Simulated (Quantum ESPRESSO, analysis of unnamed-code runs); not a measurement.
## A hop of H in Li3As (P6_3/mmc), charge 0 (Quantum ESPRESSO)

Aim: the barrier of one jump in Li3As (P6_3/mmc) at charge 0: H_i hop between interstitial places. The model is a cell of 32 host atoms with 1 H put in; H is the atom that moves.

Calculated with Quantum ESPRESSO 7.5; Quantum ESPRESSO plane-wave DFT, PBEsol, GBRV 1.5 PBEsol potentials; nudged elastic band between two relaxed defect structures.

## 1. Starting point

The cell holds 33 atoms: 24 Li, 8 As and 1 H. Cell: a = 10.778 Å, b = 10.778 Å, c = 8.867 Å, α = 128.8°, β = 128.8°, γ = 88.3°. It derives from Li3As (space group P6_3/mmc). Nearest the centre at fractional (0.500, 0.500, 1.000): H33 at 0.67 Å, Li5 at 1.95 Å, Li4 at 1.96 Å, Li21 at 2.56 Å, Li22 at 2.56 Å, Li15 at 2.58 Å, Li24 at 2.59 Å, Li13 at 2.61 Å.

The cell's shortest repeat is 8.7 Å.

## 2. Relaxation of the start point, charge 0

The ends come first: from an unrelaxed start the top is counted from too high an energy, and the barrier comes out too low. Small random displacements break the symmetry of the ideal sites, so that the defect can distort if it gains by it. The cell holds an odd number of electrons, so the run is spin-polarised with the moment held at 1 μB.

pw.in reads:

```
&CONTROL
  calculation = 'relax'
  prefix = 'pwscf'
  outdir = './tmp'
  pseudo_dir = './pseudo'
  tprnfor = .true.
  disk_io = 'low'
  nstep = 70
  forc_conv_thr = 0.00078
  etot_conv_thr = 0.0001
/
&SYSTEM
  ibrav = 0
  nat = 33
  ntyp = 3
  ecutwfc = 40
  ecutrho = 324
  nbnd = 61
  occupations = 'fixed'
  nspin = 2
  starting_magnetization(1) = 0.1667
  starting_magnetization(2) = 0.1
  starting_magnetization(3) = 0.5
  tot_magnetization = 1
  nosym = .true.
/
&ELECTRONS
  conv_thr = 3d-08
  electron_maxstep = 100
  mixing_beta = 0.3
/
&IONS
  ion_dynamics = 'bfgs'
/
ATOMIC_SPECIES
Li     6.9400 li_pbesol_v1.4.uspp.F.UPF
As    74.9216 as_pbesol_v1.uspp.F.UPF
H      1.0080 h_pbesol_v1.4.uspp.F.UPF
CELL_PARAMETERS angstrom
  -6.4991029169    3.7522588384    7.7365453565
   6.4991029169   -3.7522588384    7.7365453565
   2.1663677056    3.7522588387   -7.7365453565
ATOMIC_POSITIONS crystal
Li     0.1262356237    0.1223679651   -0.0016774909
Li     0.1254809526    0.6279156521    0.5003264925
Li     0.6238062301    0.1228484064    0.5004122977
Li     0.6257748026    0.6255559347   -0.0023171974
Li     0.3709474444    0.3711244913   -0.0060213926
Li     0.3769718830    0.8787209598    0.5024992639
Li     0.8753164927    0.3737293061    0.4961952095
Li     0.8775218855    0.8737318303    0.0018881776
Li     0.1302148009    0.4619304585    0.0055470126
Li     0.1277093339    0.9576953359    0.4985566179
Li     0.6267415411    0.4599432053    0.5046610750
Li     0.6297251142    0.9610975926    0.0030036568
Li     0.2077191894    0.3742866393    0.4946546370
Li     0.2112646312    0.8799542866    0.0059287378
Li     0.7049521815    0.3722822350   -0.0065220866
Li     0.7099606023    0.8794328371    0.5048854341
Li     0.3706369812    0.0370014405   -0.0067981757
Li     0.3777574939    0.5434578893    0.5066480413
Li     0.8773732095    0.0451469834    0.5048696671
Li     0.8741471968    0.5373458502   -0.0034268931
Li     0.2931628631    0.1286197428    0.5047199835
Li     0.2906302680    0.6209689641   -0.0043414012
Li     0.7867948566    0.1223677516   -0.0057209589
Li     0.7936262910    0.6281132780    0.5034614526
As     0.4620218907    0.2949474328    0.5037243941
As     0.4595444134    0.7898051038    0.0016512674
As     0.9597545134    0.2958046039    0.0034949194
As     0.9567013404    0.7923055977    0.5019960147
As     0.0405358785    0.2100488866    0.5028076467
As     0.0413705709    0.7084822479    0.0032496118
As     0.5449769667    0.2104191262    0.0018537939
As     0.5458573631    0.7114072466    0.5045496844
H      0.4240395403    0.4253382884    0.8464632414
K_POINTS crystal
1
0.25 0.25 0.25 1.0
```

Started as:

```
> OMP_NUM_THREADS=1 mpirun -n 8 pw.x -in pw.in > pw.out
```

What it wrote:

```text
[shortened: banners, details of potentials and solvers, and blank lines are left out]
     Message from routine setup:
     the system is metallic, specify occupations
     bravais-lattice index     =            0
     lattice parameter (alat)  =      20.3680  a.u.
     unit-cell volume          =    3395.1473 (a.u.)^3
     number of atoms/cell      =           33
     number of atomic types    =            3
     number of electrons       =       113.00 (up:  57.00, down:  56.00)
     number of Kohn-Sham states=           61
     kinetic-energy cutoff     =      40.0000  Ry
     charge density cutoff     =     324.0000  Ry
     scf convergence threshold =      3.0E-08
     mixing beta               =       0.3000
     number of iterations used =            8  plain     mixing
     energy convergence thresh.=      1.0E-04
     force convergence thresh. =      7.8E-04
     Exchange-correlation= SLA  PW   PSX  PSC
                           (   1   4  10   8   0   0   0)
     nstep                     =           70
     crystal axes: (cart. coord. in units of alat)
               a(1) = (  -0.602980   0.348131   0.717788 )
               a(2) = (   0.602980  -0.348131   0.717788 )
               a(3) = (   0.200993   0.348131  -0.717788 )
     PseudoPot. # 1 for Li read from file:
     li_pbesol_v1.4.uspp.F.UPF
     Pseudo is Ultrasoft, Zval =  3.0
     PseudoPot. # 2 for As read from file:
     as_pbesol_v1.uspp.F.UPF
     Pseudo is Ultrasoft + core correction, Zval =  5.0
[...]
PseudoPot. # 3 for H  read from file:
     h_pbesol_v1.4.uspp.F.UPF
     Pseudo is Ultrasoft, Zval =  1.0
     atomic species   valence    mass     pseudopotential
     Li                3.00     6.94000     Li( 1.00)
     As                5.00    74.92160     As( 1.00)
     H                 1.00     1.00800     H ( 1.00)
     Starting magnetic structure
     atomic species   magnetization
     Li              0.167
     As              0.100
     H               0.500
     No symmetry found
     site n.     atom                  positions (alat units)
         1        Li     tau(   1) = (  -0.0026693   0.0007625   0.1796489  )
         2        Li     tau(   2) = (   0.4035203  -0.0007339   0.1816508  )
         3        Li     tau(   3) = (  -0.2014880   0.3486076   0.1767499  )
         4        Li     tau(   4) = (  -0.0005977  -0.0007305   0.8998541  )
         5        Li     tau(   5) = (  -0.0011035  -0.0021579   0.5369728  )
         6        Li     tau(   6) = (   0.4035436   0.0002612   0.5406337  )
         7        Li     tau(   7) = (  -0.2027151   0.3473586   0.5403875  )
         8        Li     tau(   8) = (  -0.0019058   0.0019768   1.2556745  )
[...]
number of k points=     1
                       cart. coord. in units 2pi/alat
        k(    1) = (   0.6219113   1.0771819   0.3482920), wk =   1.0000000
     Dense  grid:   334177 G-vectors     FFT dimensions: ( 120, 120, 100)
     Smooth grid:   115979 G-vectors     FFT dimensions: (  90,  90,  72)
     Generating pointlists ...
     new r_m :   0.0783 (alat units)  1.5942 (a.u.) for type    1
     new r_m :   0.0943 (alat units)  1.9215 (a.u.) for type    2
     new r_m :   0.0783 (alat units)  1.5942 (a.u.) for type    3
     starting charge     102.1787, renormalised to     113.0000
     Self-consistent Calculation
     iteration #  1     ecut=    40.00 Ry     beta= 0.30
     total energy              =    -667.64652602 Ry
     estimated scf accuracy    <       2.14287287 Ry
     total magnetization       =     1.00 Bohr mag/cell
     absolute magnetization    =     1.23 Bohr mag/cell
     iteration #  2     ecut=    40.00 Ry     beta= 0.30
     total energy              =    -667.40334134 Ry
     estimated scf accuracy    <       0.93598481 Ry
     total magnetization       =     1.00 Bohr mag/cell
[...]
[... 210 further cycles ...]
[...]
iteration #  8     ecut=    40.00 Ry     beta= 0.30
     total energy              =    -667.56985358 Ry
     estimated scf accuracy    <          6.3E-10 Ry
     total magnetization       =     1.00 Bohr mag/cell
     absolute magnetization    =     1.07 Bohr mag/cell
     iteration #  9     ecut=    40.00 Ry     beta= 0.30
     Magnetic moment per site  (integrated on atomic sphere of radius R)
     atom   1 (R=0.072)  charge=  2.1035  magn=  0.0017
     atom   2 (R=0.072)  charge=  2.1040  magn=  0.0003
     atom   3 (R=0.072)  charge=  2.1050  magn=  0.0005
     atom   4 (R=0.072)  charge=  2.1097  magn=  0.0046
     atom   5 (R=0.072)  charge=  2.1101  magn=  0.0046
     atom   6 (R=0.072)  charge=  2.1040  magn=  0.0003
     atom   7 (R=0.072)  charge=  2.1049  magn=  0.0005
     atom   8 (R=0.072)  charge=  2.1035  magn=  0.0018
[...]
End of self-consistent calculation
 ------ SPIN UP ------------
          k = 0.6219 1.0772 0.3483 ( 14490 PWs)   bands (ev):
   -41.8647 -41.8631 -41.8078 -41.7990 -41.7878 -41.7841 -41.7730 -41.7704
   -41.7689 -41.7649 -41.7635 -41.7613 -41.7586 -41.7561 -41.7169 -41.7073
   -41.5183 -41.5150 -41.4890 -41.4878 -41.4795 -41.4794 -41.3251 -41.3204
    -6.5979  -6.5444  -6.3920  -6.3445  -6.2670  -6.2435  -6.2025  -6.1622
    -1.2575   0.3725   0.4344   0.4363   0.4662   0.4853   0.8271   1.0473
     1.1272   1.1454   1.2884   1.3410   1.5115   1.5216   1.6350   1.6945
     1.9484   2.0111   2.0410   2.1114   2.1821   2.2291   2.5446   2.5759
     2.9063   4.8587   5.2401   5.6159   5.9052
 ------ SPIN DOWN ----------
          k = 0.6219 1.0772 0.3483 ( 14490 PWs)   bands (ev):
   -41.8648 -41.8631 -41.8069 -41.7981 -41.7882 -41.7838 -41.7727 -41.7698
   -41.7687 -41.7643 -41.7623 -41.7598 -41.7578 -41.7558 -41.7087 -41.6991
   -41.5178 -41.5145 -41.4854 -41.4844 -41.4791 -41.4790 -41.3193 -41.3146
    -6.5040  -6.4726  -6.3129  -6.2855  -6.2387  -6.2092  -6.1681  -6.1262
    -0.8286   0.4496   0.4568   0.4751   0.4998   0.5077   0.8945   1.1006
     1.1572   1.1831   1.3373   1.3900   1.5515   1.5756   1.6814   1.7380
     1.9943   2.0556   2.1022   2.1564   2.2320   2.2668   2.5979   2.6119
     3.2093   4.8835   5.2848   5.6475   5.9475
     highest occupied, lowest unoccupied level (ev):     2.9063    3.2093
!    total energy              =    -667.56985358 Ry
     estimated scf accuracy    <          5.7E-11 Ry
     The total energy is the sum of the following terms:
     one-electron contribution =    -184.15750011 Ry
     hartree contribution      =      89.81267419 Ry
     xc contribution           =    -331.40404527 Ry
     ewald contribution        =    -241.82098238 Ry
     total magnetization       =     1.00 Bohr mag/cell
     absolute magnetization    =     1.07 Bohr mag/cell
     convergence has been achieved in   9 iterations
     Forces acting on atoms (cartesian axes, Ry/au):
     atom    1 type  1   force =    -0.00016072   -0.00000678    0.00049034
     atom    2 type  1   force =     0.00026445   -0.00016287    0.00015837
     atom    3 type  1   force =    -0.00013805   -0.00017686    0.00057810
     atom    4 type  1   force =     0.00020756    0.00000781   -0.00033038
     atom    5 type  1   force =    -0.00023284    0.00001562    0.00032588
     atom    6 type  1   force =    -0.00042955   -0.00031860   -0.00013149
     atom    7 type  1   force =     0.00004356    0.00011161   -0.00046114
     atom    8 type  1   force =    -0.00001514    0.00005815   -0.00049674
[...]
Total force =     0.002767     Total SCF correction =     0.000009
     Energy error            =      2.7E-05 Ry
     Gradient error          =      7.9E-04 Ry/Bohr
     number of scf cycles    =  25
     number of bfgs steps    =  24
     energy             old  =    -667.5698262812 Ry
     energy             new  =    -667.5698535758 Ry
     CASE: energy            _new < energy            _old
     new trust radius        =       0.0080101681 bohr
     new conv_thr            =       0.0000000003 Ry
ATOMIC_POSITIONS (crystal)
Li               0.1291244579        0.1215576768       -0.0003101458
Li               0.1269074450        0.6173022122        0.4991058289
Li               0.6316745693        0.1222056455        0.5042885899
Li               0.6151231736        0.6096271493       -0.0016928307
Li               0.3837548751        0.3888329357       -0.0008196557
Li               0.3738245266        0.8830139670        0.4993264925
Li               0.8730968151        0.3821682858        0.5038658512
Li               0.8713869751        0.8785078526       -0.0003834950
[...]
Generating pointlists ...
     Self-consistent Calculation
     iteration #  1     ecut=    40.00 Ry     beta= 0.30
     total energy              =    -667.56986519 Ry
     estimated scf accuracy    <       0.00001025 Ry
     total magnetization       =     1.00 Bohr mag/cell
     absolute magnetization    =     1.07 Bohr mag/cell
     iteration #  2     ecut=    40.00 Ry     beta= 0.30
     total energy              =    -667.56986662 Ry
     estimated scf accuracy    <       0.00000099 Ry
     total magnetization       =     1.00 Bohr mag/cell
[...]
iteration #  6     ecut=    40.00 Ry     beta= 0.30
     total energy              =    -667.56986667 Ry
     estimated scf accuracy    <          1.8E-09 Ry
     total magnetization       =     1.00 Bohr mag/cell
     absolute magnetization    =     1.07 Bohr mag/cell
     iteration #  7     ecut=    40.00 Ry     beta= 0.30
     Magnetic moment per site  (integrated on atomic sphere of radius R)
     atom   1 (R=0.072)  charge=  2.1036  magn=  0.0017
     atom   2 (R=0.072)  charge=  2.1040  magn=  0.0003
     atom   3 (R=0.072)  charge=  2.1050  magn=  0.0005
     atom   4 (R=0.072)  charge=  2.1096  magn=  0.0046
     atom   5 (R=0.072)  charge=  2.1100  magn=  0.0046
     atom   6 (R=0.072)  charge=  2.1040  magn=  0.0003
     atom   7 (R=0.072)  charge=  2.1049  magn=  0.0005
     atom   8 (R=0.072)  charge=  2.1036  magn=  0.0018
[...]
End of self-consistent calculation
 ------ SPIN UP ------------
          k = 0.6219 1.0772 0.3483 ( 14490 PWs)   bands (ev):
   -41.8655 -41.8635 -41.8078 -41.7990 -41.7875 -41.7843 -41.7730 -41.7705
   -41.7683 -41.7647 -41.7632 -41.7614 -41.7588 -41.7553 -41.7164 -41.7066
   -41.5182 -41.5148 -41.4882 -41.4867 -41.4799 -41.4796 -41.3262 -41.3210
    -6.5980  -6.5445  -6.3920  -6.3448  -6.2669  -6.2436  -6.2024  -6.1626
    -1.2575   0.3723   0.4341   0.4363   0.4663   0.4853   0.8269   1.0473
     1.1270   1.1454   1.2887   1.3409   1.5115   1.5216   1.6349   1.6949
     1.9482   2.0110   2.0408   2.1108   2.1819   2.2288   2.5445   2.5754
     2.9080   4.8582   5.2408   5.6158   5.9046
 ------ SPIN DOWN ----------
          k = 0.6219 1.0772 0.3483 ( 14490 PWs)   bands (ev):
   -41.8656 -41.8636 -41.8069 -41.7980 -41.7878 -41.7839 -41.7726 -41.7700
   -41.7683 -41.7637 -41.7622 -41.7601 -41.7575 -41.7556 -41.7081 -41.6984
   -41.5176 -41.5144 -41.4846 -41.4833 -41.4795 -41.4793 -41.3204 -41.3151
    -6.5038  -6.4727  -6.3128  -6.2858  -6.2386  -6.2095  -6.1680  -6.1267
    -0.8289   0.4496   0.4564   0.4751   0.4999   0.5076   0.8942   1.1007
     1.1568   1.1831   1.3376   1.3899   1.5515   1.5757   1.6813   1.7383
     1.9941   2.0551   2.1024   2.1556   2.2318   2.2665   2.5977   2.6116
     3.2109   4.8831   5.2855   5.6475   5.9469
     highest occupied, lowest unoccupied level (ev):     2.9080    3.2109
!    total energy              =    -667.56986668 Ry
     estimated scf accuracy    <          2.8E-10 Ry
     The total energy is the sum of the following terms:
     one-electron contribution =    -184.15496916 Ry
     hartree contribution      =      89.81145350 Ry
     xc contribution           =    -331.40425152 Ry
     ewald contribution        =    -241.82209950 Ry
     total magnetization       =     1.00 Bohr mag/cell
     absolute magnetization    =     1.07 Bohr mag/cell
     convergence has been achieved in   7 iterations
     Forces acting on atoms (cartesian axes, Ry/au):
     atom    1 type  1   force =    -0.00020094   -0.00026579    0.00051062
     atom    2 type  1   force =     0.00027852   -0.00024048    0.00018118
     atom    3 type  1   force =    -0.00011190   -0.00031777    0.00058097
     atom    4 type  1   force =     0.00008890   -0.00017107   -0.00033356
     atom    5 type  1   force =    -0.00033686   -0.00022489    0.00036588
     atom    6 type  1   force =    -0.00048952   -0.00041456   -0.00014146
     atom    7 type  1   force =    -0.00014554   -0.00001978   -0.00046527
     atom    8 type  1   force =    -0.00028046   -0.00010454   -0.00049086
[...]
Total force =     0.002744     Total SCF correction =     0.000018
     Energy error            =      1.3E-05 Ry
     Gradient error          =      7.1E-04 Ry/Bohr
     bfgs converged in  26 scf cycles and  25 bfgs steps
     (criteria: energy <  1.0E-04 Ry, force <  7.8E-04 Ry/Bohr)
     End of BFGS Geometry Optimization
     Final energy             =    -667.5698666759 Ry
Begin final coordinates
ATOMIC_POSITIONS (crystal)
Li               0.1291244579        0.1215576768       -0.0003101458
Li               0.1269074450        0.6173022122        0.4991058289
Li               0.6316745693        0.1222056455        0.5042885899
Li               0.6151231736        0.6096271493       -0.0016928307
Li               0.3837548751        0.3888329357       -0.0008196557
Li               0.3738245266        0.8830139670        0.4993264925
Li               0.8730968151        0.3821682858        0.5038658512
Li               0.8713869751        0.8785078526       -0.0003834950
[...]
End final coordinates
   JOB DONE.
```

Elapsed: 8.3 min, on 8 MPI ranks of Arm Neoverse V2, shared host; peak memory 2.1 GiB.

Relaxation path (22 of 26):

| step | energy less that of the first step (eV) |
| --- | --- |
| 0 | 0.0000 |
| 1 | -0.0365 |
| 2 | -0.0719 |
| 4 | -0.1611 |
| 5 | -0.1833 |
| 6 | -0.1878 |
| 7 | -0.1935 |
| 8 | -0.2015 |
| 10 | -0.2170 |
| 11 | -0.2180 |
| 12 | -0.2196 |
| 13 | -0.2218 |
| 14 | -0.2239 |
| 15 | -0.2247 |
| 17 | -0.2267 |
| 18 | -0.2279 |
| 19 | -0.2283 |
| 20 | -0.2287 |
| 21 | -0.2290 |
| 23 | -0.2296 |
| 24 | -0.2300 |
| 25 | -0.2302 |

The atoms that moved most (Å):

| atom | dx | dy | dz | length |
| --- | --- | --- | --- | --- |
| Li4 | -0.033 | 0.022 | -0.210 | 0.214 |
| Li5 | 0.043 | 0.001 | 0.196 | 0.201 |
| Li13 | -0.014 | 0.112 | -0.050 | 0.124 |
| Li2 | -0.081 | 0.041 | -0.062 | 0.109 |
| Li7 | 0.086 | -0.011 | -0.011 | 0.087 |
| Li8 | 0.066 | -0.049 | 0.007 | 0.083 |
| Li12 | 0.019 | -0.078 | -0.012 | 0.081 |
| Li21 | 0.072 | 0.017 | 0.031 | 0.080 |

Final coordinates:

```
CELL_PARAMETERS angstrom
-6.49910 3.75226 7.73655
6.49910 -3.75226 7.73655
2.16637 3.75226 -7.73655
ATOMIC_POSITIONS crystal
Li 0.12912 0.12156 0.99969
Li 0.12691 0.61730 0.49911
Li 0.63167 0.12221 0.50429
Li 0.61512 0.60963 0.99831
Li 0.38375 0.38883 0.99918
Li 0.37382 0.88301 0.49933
Li 0.87310 0.38217 0.50387
Li 0.87139 0.87851 0.99962
Li 0.12760 0.45738 0.00031
Li 0.12851 0.96280 0.50577
Li 0.62208 0.45975 0.49306
Li 0.61855 0.95735 0.98966
Li 0.21945 0.37685 0.51546
Li 0.21160 0.87662 0.00509
Li 0.70689 0.37666 0.00250
Li 0.71149 0.87607 0.50484
Li 0.37258 0.03398 0.99141
Li 0.37820 0.54309 0.50526
Li 0.87149 0.03355 0.49252
Li 0.87317 0.54389 0.00041
Li 0.29738 0.14001 0.51631
Li 0.29728 0.62575 0.00232
Li 0.79474 0.12897 0.00535
Li 0.79421 0.62867 0.50443
As 0.46091 0.29067 0.49434
As 0.46052 0.79653 0.00178
As 0.95925 0.29159 0.00085
As 0.95953 0.79109 0.50009
As 0.03455 0.20412 0.49432
As 0.04247 0.70965 0.00072
As 0.54220 0.20579 0.00146
As 0.54149 0.70950 0.50025
H 0.41825 0.42066 0.83934
```

Neighbours of H33 at the end:

| atom | distance (Å) |
| --- | --- |
| Li5 | 1.882 |
| Li4 | 1.886 |
| Li13 | 1.928 |
| Li21 | 1.940 |
| Li22 | 2.619 |
| Li15 | 2.670 |
| As29 | 2.776 |
| As25 | 2.808 |

This step gave:

* total moment: 1.000 μB
* integral of the absolute spin density: 1.072 μB
* highest filled level: 2.908 eV
* lowest empty level: 3.211 eV
* r.m.s. move of the farther half of the atoms: 0.05400 Å
* largest move from the ideal geometry of this structure, a common shift of the far atoms taken out: 0.1922 Å

The relaxation gained 0.230 eV and ended with a largest force component of 0.018 eV/Å.

(Part 1 of 3 ends here.)

[Logs are printed without paths, hosts, clocks, repeated set-up lines and the standing remarks that a program may print on its own settings, such as how far it seeks lower states.]

[Hosts, paths, dates, database ids (printed as entryN), source tags and the programs' standing remarks are cut or masked in the printed files.]
